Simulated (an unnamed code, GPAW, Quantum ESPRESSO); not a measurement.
# Angle-resolved view of monolayer T-SnS2, part 2 of 6

Wanted: the bands by layer, the work function or ionisation potential, and valence spectra of monolayer T-SnS2. Spin–orbit coupling is left out of the bands unless a step names it.

unnamed code, Quantum ESPRESSO 7.5 and GPAW 26.7.0; DFT, LDA, plane-wave PAW, default files, scalar-relativistic (the session's first sound run).

So far, gap on the k-mesh (eV): step 2 (the crystal that the slab is cut from) 1.23.

### 4. Bands by layer

The main run: bands along the zone's path, the projected DOS and the planar potential.

File input.yaml:

```yaml
crystal:
  lattice:
    - [3.58579172, 0.0, 0.0]
    - [-1.79289586, 3.1053867222, 0.0]
    - [0.0, 0.0, 17.934]
  atoms:
    - { symbol: S, position: [0.3333333333, 0.6666666667, 0.5819695933] }
    - { symbol: Sn, position: [0.0, 0.0, 0.5] }
    - { symbol: S, position: [0.6666666667, 0.3333333333, 0.4180304067] }
kpoints:
  mp_grid: { grid: [12, 12, 1] }
scf:
  occupations: { method: fermi_dirac, width: 0.02 }
  n_extra_bands: 8
hamiltonian:
  xc: lda
  pseudopotentials: { kind: paw }
output:
  forces: true
  write_potential: true
  volumetric_format: []
  efg: { contact_densities: true }
  dos:
    projected: true
    de: 0.05
    e_range: [-30, 12]
    method: { smearing: { sigma: 0.12, scheme: gaussian } }
  eigenstates:
    kpoints:
      - [0.33333333, 0.33333333, 0.0]
      - [0.31666667, 0.31666667, 0.0]
      - [0.3, 0.3, 0.0]
      - [0.28333333, 0.28333333, 0.0]
      - [0.26666667, 0.26666667, 0.0]
      - [0.25, 0.25, 0.0]
      # [... 40 more points ...]
      - [0.36666667, 0.26666667, 0.0]
      - [0.35, 0.3, 0.0]
    e_range: [-8.0, 6.0]
    unfold:
      supercell_matrix: [[1, 0, 0], [0, 1, 0], [0, 0, 1]]
      layers:
        axis: 3
        edges: [0.19499, 0.438523, 0.466544, 0.533456, 0.561477, 0.80501]
```

The run is started by

```sh
dft run input.yaml --threads 4 --pin off --max-ram 12288MiB --backend cpu --events-out ev --progress --plain --runs-dir out
```

Numbers of over 12 decimals in the logs are rounded to 6 here.

Log:

```text
[...]
Crystal: 3 atoms, lattice volume = 199.700 Å³
Basis set: ecut = 420 eV, 3857 PW (Γ)
Bands: 21, of which v1, the nominal top of the filled ones, is band 13 counted from 1 (12 counted from 0)
Symmetry: 12 space group operations
[...]
k-points: 19 of 144
[...]
SCF iter   1: F=—  HF=-7619.682569 eV  |F-HF|=—  |Δ(HF+E_count)|=         —  Δρ=4.57e-3  dr2=4.03e-2  ethr=1.77e-3  ⟨swp⟩=9.4  Hψ=2749  notcnv=0
[...]
SCF iter   7: F=-7619.670712 eV  HF=-7619.670712 eV  |F-HF|=5.03e-8  |Δ(HF+E_count)|=   5.27e-7  Δρ=5.43e-6  dr2=4.97e-8  ethr=3.85e-10  ⟨swp⟩=19.3  Hψ=3689  notcnv=0
SCF 1 converged in 7 iterations: F = -7619.670712 eV  dr2 = 4.97e-8
[...]
NSCF: frozen V_eff on 48 k-points
[...]
SCF converged after 7 iterations
Free energy (F): -7619.670712 eV
[...]
Internal energy: -7619.670712 eV  (E = F + TS)
E sigma→0 (E₀):  -7619.670712 eV
Fermi energy:    -1.662469 eV
[...]
--- Forces (eV/Å), atoms counted from 1 ---
  atom   1  S      0.00000000     0.00000000     0.10997543
  atom   2  Sn    -0.00000000     0.00000000     0.00000000
  atom   3  S     -0.00000000    -0.00000000    -0.10997543
  max |Σ_I F_I| component: 5.27e-31 eV/Å
[...]
atom   1  S  V_zz =    -4.312780   η = 0.0000   by run symmetry: allowed
            electrostatic potential = -1624.665382 V   contact ρ = 19608.173337 e/Å³
  atom   2  Sn V_zz =    +0.237871   η = 0.0000   by run symmetry: allowed
            electrostatic potential = -8159.716095 V   contact ρ = 1231383.638297 e/Å³
  atom   3  S  V_zz =    -4.312780   η = 0.0000   by run symmetry: allowed
            electrostatic potential = -1624.665382 V   contact ρ = 19608.173337 e/Å³
--- Band table (eV; the first three rows and the last of 19) ---
  k-point 0: bands = [... 9 lower, -2.9167, -2.9167, -2.4781, -2.4781, 0.1566, 1.3693, 3.0282, 3.0282, ... 4 higher]
  k-point 1: bands = [... 9 lower, -3.4246, -3.1583, -2.8277, -2.4150, 0.4865, 1.8075, 2.8542, 3.2191, ... 4 higher]
  k-point 2: bands = [... 9 lower, -3.6152, -3.6035, -3.3315, -2.4097, 0.6793, 2.2428, 3.2505, 3.6648, ... 4 higher]
  k-point 18: bands = [... 9 lower, -6.2693, -5.8839, -3.2060, -3.2060, 0.2488, 3.6011, 3.6011, 5.2449, ... 4 higher]
```

Run time: 3.4 s. Hardware: 4 threads of Arm Neoverse V2, shared host; peak memory 0.54 GiB.

Numbers from this step:

```
free energy                                                         : -7619.6707 eV
Fermi energy                                                        : -1.662 eV
gap on the k-mesh                                                   : 1.469 eV
share of occupied states in no projected shell                      : 0.0059 of the occupied states in the window
ionisation potential, upper face                                    : 6.836 eV
upper vacuum level less the lowest empty level (Kohn–Sham affinity) : 5.367 eV
ionisation potential, lower face                                    : 6.836 eV
```

A(k,E), total over k along the path and E. Zero: valence-band maximum.

Ten even steps from '0' (0.01 eV⁻¹) to '9' (3.51 eV⁻¹), each cell a mean:
```
654224653442223453333445425766
001222247446664311111000131000
000000001320001333233333300000
000000000023233000000000000000
000000012200110110000000000000
333333321233233233100000000133
000000000000110000231000013210
000000000000000000002333320000
000000000000000000000000000000
000000000000110000000000000000
001222213678985434444444310000
764223577569899844444444577677
013334432573335584100000000110
000033004400000314754222110000
002310154000000031024566654200
232234520000000003100000023232
964333100000000000230000001469
123320000000000000013311123321
000000001223332210000023210000
000000232111111123300000000000
000013100000000000032000000000
001320000000000000002321111000
```
Columns: k along the path (Å⁻¹) from 0 to 2.76; rows upwards: E (eV) from -6.95 to 6.08.

A(k,E), top over k along the path and E. Zero: valence-band maximum.

Ten even steps from '_' (0.00 eV⁻¹) to '@' (1.19 eV⁻¹), each cell a mean:
```
++==--::..--====::::::......::--==--::------====--::==++++++
______..::::..--++------------::____....__________::..______
__________________::..______..::::::..::::::----::__________
____________________..::..::::______________________________
______________......____..____..____________________________
------------::::....::::..::::::::::..________________..----
________________________..__________::::..________..--::..__
________________________________________::----::--::________
____________________________________________________________
________________________....________________________________
____..::::::::..--**##%%@@%%**==================--..________
##**==::::--++####++**%%##%%%%%%==--------======++####**####
__..----======--::==**--::--++++##==..________________....__
________----____--==__________::..==**++--::::::....________
____..--..__..==--______________::..__::==++++++++==--::____
::--::::::--==::__________________::..____________..::::--::
##++--::::--..______________________::::______________--==##
..::--::..______________________________::::......::::--::..
________________..::::::::::::::..__________::::::..________
____________::::::..............::::::______________________
________..::__________________________::..__________________
______....______________________________..::......__________
```
Columns: k along the path (Å⁻¹) from 0 to 2.76; rows upwards: E (eV) from -6.95 to 6.08.

A(k,E), middle over k along the path and E. Zero: valence-band maximum.

Ten even steps from '_' (0.00 eV⁻¹) to '@' (0.90 eV⁻¹), each cell a mean:
```
%%##++--::==**++--++++--::--++****--::--------==--::**%%%%%%
____..::------++##++**@@@@@@**==........__________::..______
________________..--::______..----::::::::::::::::__________
____________________..::::::::______________________________
______________..::..____..____....__________________________
::::::--------::....::::::::::::::--..________________..::::
________________________..__________::--..________..--::____
________________________________________::--------::________
____________________________________________________________
____________________________________________________________
______......____..::::------......____..........____________
----::..__..::::::::--==--======::::::::::::::::::::--------
____..............--==......----==::..______________________
________....____----__________::..::====--::......__________
____....____..==--______________::____..--==++++++==::..____
......::====++::__________________::..____________::--::::..
##++==--::::..______________________::::______________--++##
..::::::..______________________________::::..__....::::::..
________________..::----------::::__________..::::..________
____________--==--..............::----______________________
________::==..______________________..==::__________________
____::==::______________________________::==--::::....______
```
Columns: k along the path (Å⁻¹) from 0 to 2.76; rows upwards: E (eV) from -6.95 to 6.08.

Peaks of A(k,E) at the labelled points: for each region the eleven nearest the zero at most, each over 6 % of that point's highest, and the highest may be left out; weight and spread sum the levels within three half widths or 0.3 eV, so near peaks share levels. Peaks of the spectral function, the first 40 of 59 rows:

| point | weight on | E (eV) | A (1/eV) | weight near the peak | rms spread of levels (eV) |
| --- | --- | --- | --- | --- | --- |
| K | total | -3.85 | 6.552 | 2 | 0 |
| K | total | -3.47 | 3.592 | 1 | 0 |
| K | total | -0.79 | 6.373 | 2 | 0 |
| K | total | 2.67 | 3.172 | 1 | 0 |
| K | total | 6.01 | 6.364 | 2 | 0 |
| K | top | -3.85 | 1.775 | 0.538 | 0 |
| K | top | -3.47 | 1.167 | 0.332 | 0 |
| K | top | -0.79 | 2.163 | 0.679 | 0 |
| K | top | 2.67 | 1.093 | 0.345 | 0 |
| K | top | 6.01 | 1.689 | 0.531 | 0 |
| K | middle | -3.85 | 1.61 | 0.503 | 0 |
| K | middle | -3.49 | 0.322 | 0.068 | 0 |
| K | middle | -0.79 | 0.834 | 0.262 | 0 |
| K | middle | 2.67 | 0.67 | 0.211 | 0 |
| K | middle | 6.01 | 2.054 | 0.646 | 0 |
| Γ | total | -5.13 | 3.19 | 1 | 0 |
| Γ | total | -1.09 | 3.422 | 1 | 0 |
| Γ | total | -0.51 | 6.756 | 2 | 0 |
| Γ | total | -0.07 | 6.717 | 2 | 0 |
| Γ | total | 2.57 | 3.235 | 1 | 0 |
| Γ | total | 3.79 | 3.224 | 1 | 0 |
| Γ | total | 5.45 | 6.396 | 2 | 0 |
| Γ | top | -5.13 | 0.983 | 0.308 | 0 |
| Γ | top | -1.09 | 1.086 | 0.317 | 0 |
| Γ | top | -0.51 | 2.163 | 0.638 | 0 |
| Γ | top | -0.07 | 2.311 | 0.691 | 0 |
| Γ | top | 2.57 | 0.706 | 0.218 | 0 |
| Γ | top | 3.79 | 0.707 | 0.219 | 0 |
| Γ | top | 5.45 | 1.184 | 0.367 | 0 |
| Γ | middle | -5.13 | 0.91 | 0.286 | 0 |
| Γ | middle | -1.09 | 0.438 | 0.129 | 0 |
| Γ | middle | -0.51 | 0.797 | 0.238 | 0 |
| Γ | middle | -0.07 | 0.642 | 0.188 | 0 |
| Γ | middle | 2.57 | 0.689 | 0.214 | 0 |
| Γ | middle | 3.79 | 0.672 | 0.208 | 0 |
| Γ | middle | 5.45 | 2.455 | 0.776 | 0 |
| M | total | -4.71 | 3.199 | 1 | 0 |
| M | total | -2.37 | 4.35 | 2 | 0.072 |
| M | total | -2.27 | 4.351 | 2 | 0.072 |
| M | total | -0.63 | 3.472 | 1 | 0 |

The DOS has structure finer than the step of the table below, so its rows give means over 1 eV, whole bins alone (the curve runs from -22.7 to 7.67 eV). Peaks (eV: height): total -20.7: 36.1, -11.1: 4.88, -0.4: 5.45, 6.1: 6.54; S 3p -2.2: 2.61, -0.4: 5.24, 2.7: 1.34, 6.1: 1.48; S 3s -11.1: 4.16; Sn 5p 5.2: 1.42, 5.7: 1.45, 6.1: 2.40, 6.5: 1.55; Sn 5s -6.9: 0.843, -6.3: 0.400, 2.7: 0.821, 3.1: 0.598.

DOS against E, zero at the valence-band maximum; means over each step; values in states/eV/cell:

| E (eV) | total | S 3p | S 3s | Sn 5p | Sn 5s | Sn 4d |
| --- | --- | --- | --- | --- | --- | --- |
| -22 | 0 | 0 | 0 | 0 | 0 | 0 |
| -21 | 9.75 | 0.0331 | 0.0257 | 0.00448 | 7.0e-4 | 9.68 |
| -20 | 0.254 | 3.4e-4 | 4.6e-5 | 7.0e-5 | 9.6e-6 | 0.254 |
| -19 | 0 | 0 | 0 | 0 | 0 | 0 |
| -18 | 0 | 0 | 0 | 0 | 0 | 0 |
| -17 | 0 | 0 | 0 | 0 | 0 | 0 |
| -16 | 0 | 0 | 0 | 0 | 0 | 0 |
| -15 | 0 | 0 | 0 | 0 | 0 | 0 |
| -14 | 0.236 | 0.0124 | 0.130 | 0.0166 | 0.0762 | 2.1e-4 |
| -13 | 0.651 | 0.0352 | 0.362 | 0.117 | 0.134 | 8.4e-4 |
| -12 | 1.37 | 0.0323 | 0.937 | 0.325 | 0.0663 | 0.00476 |
| -11 | 1.74 | 0.0168 | 1.46 | 0.198 | 0.0409 | 0.0230 |
| -10 | 0 | 0 | 0 | 0 | 0 | 0 |
| -9 | 0 | 0 | 0 | 0 | 0 | 0 |
| -8 | 9.0e-4 | 3.3e-4 | 6.9e-6 | 0 | 5.5e-4 | 0 |
| -7 | 0.934 | 0.349 | 0.0950 | 0.00394 | 0.476 | 0.00169 |
| -6 | 0.626 | 0.220 | 0.137 | 0.00509 | 0.257 | 6.1e-4 |
| -5 | 0.708 | 0.337 | 0.154 | 0.0905 | 0.118 | 6.6e-4 |
| -4 | 1.37 | 0.858 | 0.0779 | 0.404 | 0.00196 | 0.00283 |
| -3 | 1.66 | 1.15 | 0.0708 | 0.396 | 0.0177 | 0.00303 |
| -2 | 1.91 | 1.47 | 0.0663 | 0.341 | 0.0137 | 0.00313 |
| -1 | 3.07 | 2.88 | 0.0272 | 0.108 | 0.0113 | 0.0132 |
| 0 | 1.72 | 1.66 | 0.00577 | 0.0196 | 0.00162 | 0.00965 |
| 1 | 0.0378 | 0.0199 | 4.3e-4 | 2.9e-4 | 0.0139 | 4.1e-5 |
| 2 | 0.783 | 0.426 | 0.00805 | 0.0224 | 0.275 | 5.5e-4 |
| 3 | 1.18 | 0.650 | 0.0186 | 0.0411 | 0.422 | 4.9e-4 |
| 4 | 0.113 | 0.00895 | 0.0236 | 0.0650 | 8.3e-5 | 0 |
| 5 | 1.45 | 0.277 | 0.163 | 0.806 | 0.00883 | 1.3e-4 |
| 6 | 3.66 | 0.812 | 0.122 | 1.47 | 0.00474 | 2.8e-4 |
| 7 | 2.93 | 0.390 | 0.0367 | 0.701 | 0.00423 | 1.2e-4 |

Simulated valence spectra by photon energy, shown to 13 eV, since a deeper line would dwarf them at some energies; the 100 % can be that line's tail at the edge; this run's widths, added to any smearing of the DOS itself: Gaussian 0.45 eV, Lorentzian 0.2 eV plus 0.03 an eV of depth. Table of intensity by binding energy, zero at the valence-band maximum; values in % of the maximum within 13 eV:

| binding energy (eV) | 21.2 eV | 40.8 eV | 150 eV | 1486.7 eV | 5950 eV |
| --- | --- | --- | --- | --- | --- |
| -1 | 2.34 | 3.00 | 2.41 | 2.32 | 1.11 |
| 0 | 39.1 | 39.6 | 39.3 | 25.3 | 8.73 |
| 1 | 77.3 | 77.5 | 76.9 | 50.6 | 20.3 |
| 2 | 43.6 | 44.9 | 41.4 | 34.3 | 21.3 |
| 3 | 36.2 | 38.4 | 33.6 | 31.8 | 22.8 |
| 4 | 28.2 | 31.0 | 25.7 | 27.5 | 21.3 |
| 5 | 11.0 | 18.1 | 14.3 | 21.2 | 22.2 |
| 6 | 7.07 | 15.6 | 12.3 | 22.8 | 29.6 |
| 7 | 9.51 | 18.5 | 15.4 | 29.6 | 42.9 |
| 8 | 1.18 | 4.43 | 2.35 | 5.96 | 6.25 |
| 9 | 0.455 | 4.44 | 1.83 | 5.71 | 4.85 |
| 10 | 0.278 | 8.68 | 4.06 | 11.8 | 10.7 |
| 11 | - | 59.8 | 34.0 | 86.6 | 86.0 |
| 12 | - | 43.8 | 24.5 | 64.2 | 66.2 |

Maxima picked by a test of local sharpness, so broad peaks and shoulders can be missing; peaks within 0.45 eV of a curve's cut are left out. Valence peaks, by row:

| photon energy (eV) | binding energy (eV) | height (% of the maximum within 13 eV) | main shell | its share (%) |
| --- | --- | --- | --- | --- |
| 21.2 | 6.903 | 9.86 | S 3p | 97.4 |
| 21.2 | 4.153 | 28.7 | S 3p | 78.7 |
| 21.2 | 2.353 | 53.87 | S 3p | 87.1 |
| 21.2 | 0.6028 | 100 | S 3p | 98.65 |
| 40.8 | 20.75 | 1297 | Sn 4d | 99.89 |
| 40.8 | 11.25 | 68.84 | S 3s | 83.27 |
| 40.8 | 6.853 | 19.33 | S 3p | 46.89 |
| 40.8 | 5.303 | 19.5 | S 3p | 43 |
| 40.8 | 4.153 | 31.55 | S 3p | 67.72 |
| 40.8 | 2.353 | 55.78 | S 3p | 79.53 |
| 40.8 | 0.6028 | 100 | S 3p | 93.28 |
| 150 | 20.75 | 84.84 | Sn 4d | 98.64 |
| 150 | 11.25 | 39.32 | S 3s | 94.22 |
| 150 | 6.853 | 16.04 | S 3p | 59.8 |
| 150 | 5.303 | 15.45 | S 3p | 57.45 |
| 150 | 4.153 | 26.05 | S 3p | 86.79 |
| 150 | 2.353 | 50.86 | S 3p | 92.32 |
| 150 | 0.6028 | 100 | S 3p | 98.72 |
| 1487 | 20.75 | 1399 | Sn 4d | 99.88 |
| 1487 | 11.25 | 100 | S 3s | 84.72 |
| 1487 | 6.903 | 30.65 | Sn 5s | 53.29 |
| 1487 | 5.353 | 25.68 | S 3s | 44.53 |
| 1487 | 4.153 | 28.15 | S 3p | 44.84 |
| 1487 | 2.353 | 43.7 | S 3p | 59.98 |
| 1487 | 0.6028 | 63.67 | S 3p | 86.56 |
| 5950 | 20.75 | 563.7 | Sn 4d | 99.74 |
| 5950 | 11.25 | 100 | S 3s | 85.31 |
| 5950 | 6.903 | 44.27 | Sn 5s | 78.49 |
| 5950 | 5.453 | 30.16 | Sn 5s | 53.43 |
| 5950 | 4.203 | 22.29 | Sn 5p | 52.51 |
| 5950 | 2.403 | 28.79 | Sn 5p | 46.73 |
| 5950 | 0.6528 | 22.79 | S 3p | 69.15 |

From the valence-band maximum. Planar mean, electrostatic potential against z:

z (Å), planar mean, electrostatic potential (eV) and a bar from the least value:
```
        0       6.84 ##############################
        1       6.84 ##############################
        2       6.84 ##############################
        3       6.84 ##############################
        4       6.84 ##############################
        5       6.82 ##############################
        6       6.45 #############################
        7      -0.92 ###########
        8      -5.08 
        9      -1.03 ##########
       10      -5.16 
       11       0.05 #############
       12       6.52 #############################
       13       6.82 ##############################
       14       6.84 ##############################
       15       6.84 ##############################
       16       6.84 ##############################
       17       6.84 ##############################
```

The intensity has structure finer than the step of the table below, so its rows give means over 1 eV, whole bins alone (the curve runs from -22.7 to 1.47 eV). Peaks (eV: height): S K-beta -0.6: 100.0; S K-beta, E along x -0.5: 80.2; S K-beta, E along y -0.5: 80.2; S K-beta, E along z -0.7: 142; S L2,3 -11.2: 99.9.

Shapes are the site's partial DOS without matrix elements, which overweights lines from ligand s bands. Table of intensity by emission energy less the core level's binding energy, zero at the valence-band maximum; means over each step; values in % of the unpolarised maximum:

| emission energy less the core level's binding energy (eV) | S K-beta | S K-beta, E along x | S K-beta, E along y | S K-beta, E along z | S L2,3 |
| --- | --- | --- | --- | --- | --- |
| -22 | 0.247 | 0.238 | 0.238 | 0.265 | 0.286 |
| -21 | 0.586 | 0.572 | 0.572 | 0.614 | 1.05 |
| -20 | 0.405 | 0.405 | 0.405 | 0.405 | 0.527 |
| -19 | 0.215 | 0.211 | 0.211 | 0.222 | 0.306 |
| -18 | 0.194 | 0.188 | 0.188 | 0.205 | 0.362 |
| -17 | 0.211 | 0.202 | 0.202 | 0.229 | 0.510 |
| -16 | 0.256 | 0.238 | 0.238 | 0.291 | 0.830 |
| -15 | 0.363 | 0.312 | 0.312 | 0.466 | 1.83 |
| -14 | 0.760 | 0.548 | 0.548 | 1.18 | 9.89 |
| -13 | 1.28 | 0.998 | 0.998 | 1.83 | 24.7 |
| -12 | 1.33 | 1.15 | 1.15 | 1.69 | 57.1 |
| -11 | 1.09 | 1.05 | 1.05 | 1.19 | 73.2 |
| -10 | 0.929 | 0.967 | 0.967 | 0.854 | 8.36 |
| -9 | 1.32 | 1.47 | 1.47 | 1.02 | 2.14 |
| -8 | 3.24 | 4.01 | 4.01 | 1.70 | 1.52 |
| -7 | 9.72 | 12.5 | 12.5 | 4.19 | 6.12 |
| -6 | 10.8 | 11.1 | 11.1 | 10.3 | 9.29 |
| -5 | 16.2 | 15.5 | 15.5 | 17.4 | 9.08 |
| -4 | 28.5 | 31.8 | 31.8 | 21.8 | 5.04 |
| -3 | 41.5 | 42.7 | 42.7 | 39.2 | 5.00 |
| -2 | 52.1 | 51.9 | 51.9 | 52.3 | 4.07 |
| -1 | 82.5 | 68.3 | 68.3 | 111 | 1.86 |
| 0 | 55.8 | 52.1 | 52.1 | 63.2 | 0.579 |

(Continued in part 3 of 6.)

[Logs are printed without paths, hosts, clocks, repeated set-up lines and the standing remarks that a program may print on its own settings, such as how far it seeks lower states.]

[Hosts, paths, dates, database ids (printed as entryN), source tags and the programs' standing remarks are cut or masked in the printed files.]

[Maps of the electrostatic potential energy from the unnamed code leave out the sawtooth potential of an applied field or a dipole correction, so their vacuum need not be flat; work functions include it.]
